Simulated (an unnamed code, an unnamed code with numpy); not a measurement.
# HfO2: band edges, effective masses and transport, part 3 of 3

Aim: where do the bands of HfO2 have their extrema, how heavy are electrons and holes, and what Seebeck coefficient follows?

unnamed code; DFT LDA, scalar-relativistic, plane waves, PAW; PAW set soft_1.

So far, gap on the ground-state mesh (eV): step 2 (a first look on a coarse mesh) 3.51; step 7 (k-mesh 8×8×8, smearing width 0.01 eV, other band count) 3.51.

## 8. Transport from the interpolated bands (continued)

Rigid bands, constant relaxation time; rows that the mesh does not resolve are left out; x, y and z agree. Transport, by row, the first 40 of 48 rows:

```
T (K)  doping (cm^-3, + holes)  mu - E_VBM (eV)  S x (uV/K)  sigma/tau x (1/(Ω m s))  kappa_e/tau x (W/(m K s))  S² sigma/tau x (W/(m K² s))  R_H, B along z (cm³/C)  Lorenz number (1e-8 V²/K²)  conductivity mass (m_e)  minority/majority carriers  mean S with tau ~ 1/DOS (uV/K)
  300                 -1.00e21            3.678         -70                  2.89e19                    2.04e14                      1.42e11                -0.00611                        2.36                    0.976                    2.00e-63                           -22.7
  300                 -3.00e20            3.586      -115.4                  9.47e18                    6.37e13                      1.26e11                 -0.0204                        2.24                    0.893                    2.40e-61                           -65.6
  300                 -1.00e20            3.532      -186.2                  3.24e18                    1.99e13                      1.12e11                 -0.0613                        2.05                    0.869                    5.90e-60                          -138.2
  300                 -3.00e19            3.491      -280.9                  9.80e17                    5.73e12                      7.74e10                  -0.204                        1.95                    0.863                    9.60e-59                          -232.2
  300                 -1.00e19             3.46        -373                  3.27e17                    1.88e12                      4.56e10                  -0.612                        1.92                    0.861                    9.60e-58                          -323.8
  300                 -3.00e18            3.428      -475.9                  9.83e16                    5.61e11                      2.23e10                   -2.04                         1.9                     0.86                    1.10e-56                          -426.4
  300                 -1.00e18            3.399      -570.3                  3.28e16                    1.87e11                      1.07e10                   -6.11                         1.9                     0.86                    1.00e-55                          -520.7
  300                 -1.00e17            3.339      -768.6                  3.28e15                    1.87e10                       1.94e9                   -61.1                         1.9                     0.86                    1.00e-53                            -719
  300                  1.00e17           0.1847       827.7                  3.94e15                    2.15e10                       2.70e9                    25.9                        1.82                    0.715                    1.00e-53                           781.8
  300                  1.00e18           0.1252       629.3                  3.94e16                    2.15e11                      1.56e10                    2.59                        1.82                    0.715                    1.00e-55                           583.5
  300                  3.00e18           0.0966       534.8                  1.18e17                    6.46e11                      3.38e10                   0.865                        1.82                    0.715                    1.10e-56                             489
  300                  1.00e19            0.065       431.5                  3.94e17                    2.16e12                      7.33e10                    0.26                        1.83                    0.716                    9.90e-58                           385.9
  300                  3.00e19           0.0351       338.1                  1.18e18                    6.51e12                      1.35e11                  0.0868                        1.84                    0.717                    1.00e-58                           293.2
  300                  1.00e20         -9.00e-4       238.5                  3.91e18                    2.21e13                      2.23e11                  0.0263                        1.88                     0.72                    7.70e-60                           195.9
  300                  3.00e20          -0.0431       154.7                  1.16e19                    6.91e13                      2.78e11                   0.009                        1.98                    0.728                    5.00e-61                           116.8
  300                  1.00e21          -0.1176        82.8                  3.70e19                    2.49e14                      2.53e11                 0.00285                        2.24                    0.762                    8.50e-63                            46.4
  600                 -1.00e21            3.656      -129.2                  2.74e19                    3.58e14                      4.58e11                -0.00614                        2.18                     1.03                    7.10e-32                           -60.2
  600                 -3.00e20            3.552      -202.6                  8.84e18                    1.13e14                      3.63e11                 -0.0205                        2.13                    0.956                    1.80e-30                          -129.4
  600                 -1.00e20             3.48      -285.6                  3.02e18                    3.78e13                      2.46e11                 -0.0616                        2.09                    0.934                    2.20e-29                          -213.4
  600                 -3.00e19            3.412      -385.1                  9.13e17                    1.13e13                      1.35e11                  -0.205                        2.06                    0.926                    2.70e-28                          -313.3
  600                 -1.00e19            3.353      -478.5                  3.05e17                    3.76e12                      6.99e10                  -0.616                        2.05                    0.923                    2.50e-27                          -406.9
  600                 -3.00e18            3.291      -581.8                  9.16e16                    1.13e12                      3.10e10                   -2.05                        2.05                    0.923                    2.80e-26                          -510.2
  600                 -1.00e18            3.234      -676.3                  3.06e16                    3.76e11                      1.40e10                   -6.16                        2.05                    0.922                    2.50e-25                          -604.8
  600                 -1.00e17            3.114      -874.7                  3.06e15                    3.76e10                       2.34e9                   -61.6                        2.05                    0.922                    2.50e-23                          -803.1
  600                  1.00e17           0.4245       919.7                  3.74e15                    4.11e10                       3.16e9                    27.5                        1.83                    0.753                    2.50e-23                             869
  600                  1.00e18           0.3054       721.3                  3.74e16                    4.11e11                      1.95e10                    2.75                        1.83                    0.753                    2.50e-25                           670.6
  600                  3.00e18           0.2485       626.7                  1.12e17                    1.23e12                      4.41e10                   0.917                        1.83                    0.754                    2.80e-26                             576
  600                  1.00e19           0.1859       523.1                  3.74e17                    4.12e12                      1.02e11                   0.275                        1.84                    0.754                    2.50e-27                           472.5
  600                  3.00e19           0.1281       428.9                  1.12e18                    1.24e13                      2.06e11                  0.0918                        1.84                    0.755                    2.70e-28                           378.5
  600                  1.00e20           0.0625       326.8                  3.72e18                    4.15e13                      3.97e11                  0.0276                        1.86                    0.757                    2.30e-29                             277
  600                  3.00e20          -0.0037       236.8                  1.10e19                    1.26e14                      6.20e11                  0.0093                         1.9                    0.765                    2.10e-30                           188.6
  600                  1.00e21          -0.0968       148.3                  3.56e19                    4.29e14                      7.84e11                 0.00284                        2.01                    0.791                    1.10e-31                           105.9
  900                 -1.00e21            3.619      -177.7                  2.52e19                    4.57e14                      7.95e11                -0.00626                        2.02                     1.12                    3.80e-21                           -97.1
  900                 -3.00e20            3.497      -263.8                  8.04e18                    1.45e14                      5.59e11                 -0.0209                           2                     1.05                    6.10e-20                          -180.2
  900                 -1.00e20            3.401      -352.2                  2.73e18                    4.91e13                      3.39e11                 -0.0626                           2                     1.03                    6.30e-19                          -268.4
  900                 -3.00e19            3.304      -453.6                  8.26e17                    1.48e13                      1.70e11                  -0.209                        1.99                     1.02                    7.30e-18                          -369.8
  900                 -1.00e19            3.218      -547.6                  2.76e17                    4.94e12                      8.27e10                  -0.626                        1.99                     1.02                    6.70e-17                          -463.8
  900                 -3.00e18            3.124      -651.1                  8.28e16                    1.48e12                      3.51e10                   -2.09                        1.99                     1.02                    7.40e-16                          -567.3
  900                 -1.00e18            3.039      -745.7                  2.76e16                    4.94e11                      1.54e10                   -6.26                        1.99                     1.02                    6.70e-15                          -661.9
  900                 -1.00e17             2.86      -944.1                  2.76e15                    4.94e10                       2.46e9                   -62.6                        1.99                     1.02                    6.70e-13                          -860.3
```

Mean of the diagonal. The Seebeck coefficient by p-type doping:

```
p-type doping (cm^-3)  300 K (μV/K)  600 K (μV/K)  900 K (μV/K)
               1.0e17           828           920           974
               1.0e18           629           721           776
               3.0e18           535           627           681
               1.0e19           432           523           578
               3.0e19           338           429           483
               1.0e20           238           327           380
               3.0e20           155           237           288
               1.0e21          82.8           148           193
```

The density of states has structure finer than the step of the table below, so its rows give means over 0.2 eV, whole bins alone (the curve runs from -1.5 to 4.98 eV). Peaks (eV: height): -1.30: 5.90, -0.82: 2.98, 4.30: 6.96, 4.86: 3.62.

Table of density of states by energy, zero at the valence-band maximum; means over each step:

```
energy (eV)  density of states (states/eV/cell)
       -1.4                                4.42
       -1.2                                3.37
       -1.0                                2.54
       -0.8                                2.78
       -0.6                                1.60
       -0.4                               0.696
       -0.2                               0.612
        0.0                               0.123
        0.2                                   0
        0.4                                   0
        0.6                                   0
        0.8                                   0
        1.0                                   0
        1.2                                   0
        1.4                                   0
        1.6                                   0
        1.8                                   0
        2.0                                   0
        2.2                                   0
        2.4                                   0
        2.6                                   0
        2.8                                   0
        3.0                                   0
        3.2                                   0
        3.4                             0.00140
        3.6                               0.194
        3.8                               0.661
        4.0                                1.58
        4.2                                5.69
        4.4                                3.87
        4.6                                2.40
        4.8                                3.09
```

Settings: bands on 14×14×14 points, 692 star functions (5 a point), sums on 90×90×90; no shift of the gap.

The thermal density-of-states mass of electrons, 1.8 mₑ, agrees with 1.7 mₑ from the curvature and the valley count.

## 9. Results

| Property | Result |
| --- | --- |
| gap | 3.506 eV, direct |
| valence-band maximum | X |
| conduction-band minimum | X |
| electron masses (mₑ) | 0.71, 0.71, 1.18 |
| electron valleys | 3 |
| hole masses (mₑ) | 0.284, 3.16, 3.16 |
| hole valleys | 3 |
| Seebeck coefficient at 300 K, n-type 1e19 cm⁻³ (x, y, z) | -373, -373, -373 µV/K |
| Seebeck coefficient at 300 K, p-type 1e19 cm⁻³ (x, y, z) | 432, 432, 432 µV/K |

HfO2 has a direct gap of 3.51 eV at this level, from X to X, with conductivity masses of 0.82 mₑ (from the curvature) for electrons and 0.72 mₑ for holes. The conduction valley is anisotropic: its heaviest mass is 1.7 times its lightest. A second conduction valley lies only 0.125 eV higher and fills at high doping or temperature. At 1e20 cm⁻³ and 300 K the power factor over τ is larger for holes, by a factor of 2.0; equal relaxation times are assumed, which favours heavy bands. Between 1e17 and 1e18 cm⁻³ the Seebeck coefficient of holes falls by 198 µV/K, the (k/e) ln 10 = 198 µV/K a decade of a non-degenerate gas. Semilocal functionals usually give gaps that are too small, and light masses that are too light along with them. Spin–orbit coupling is left out, which can shift and split bands of the heavier elements. The cell is held at the given size, where this functional leaves a pressure of -16.5 GPa; gaps, masses and elastic constants belong to that cell. The PAW files were made for PBE, whichever functional acts on the valence electrons. Heavy hole masses rest on level differences of a few meV, which the changing plane-wave count disturbs at this cutoff; they can be off by a quarter.

Measured cost of this study's runs, whether or not they are used above (unnamed code, LDA, HfO2, 3 atoms, cutoff 420 eV), all on 4 threads of Arm Neoverse V1, shared host:

| run | k-mesh | dense mesh | runs | wall time |
| --- | --- | --- | --- | --- |
| SCF | 6×6×6 | – | 1 | 0.53 s |
| SCF | 8×8×8 | – | 1 | 0.8 s |
| SCF, dense-mesh levels and bands, from a saved state | 8×8×8 | 14×14×14 | 1 | 1.5 s |
| SCF and states at listed k-points, from a saved state | 8×8×8 | – | 3 | 0.87 to 2.2 s each |

Each time is that of one step. Some steps read the files of earlier runs, which need not all be listed here.

[Launcher and loader lines and one remark on files are left out of these logs.]

[Logs are printed without paths, hosts, clocks, repeated set-up lines and the standing remarks that a program may print on its own settings, such as how far it seeks lower states.]

[Hosts, paths, dates, database ids (printed as entryN), source tags and the programs' standing remarks are cut or masked in the printed files.]
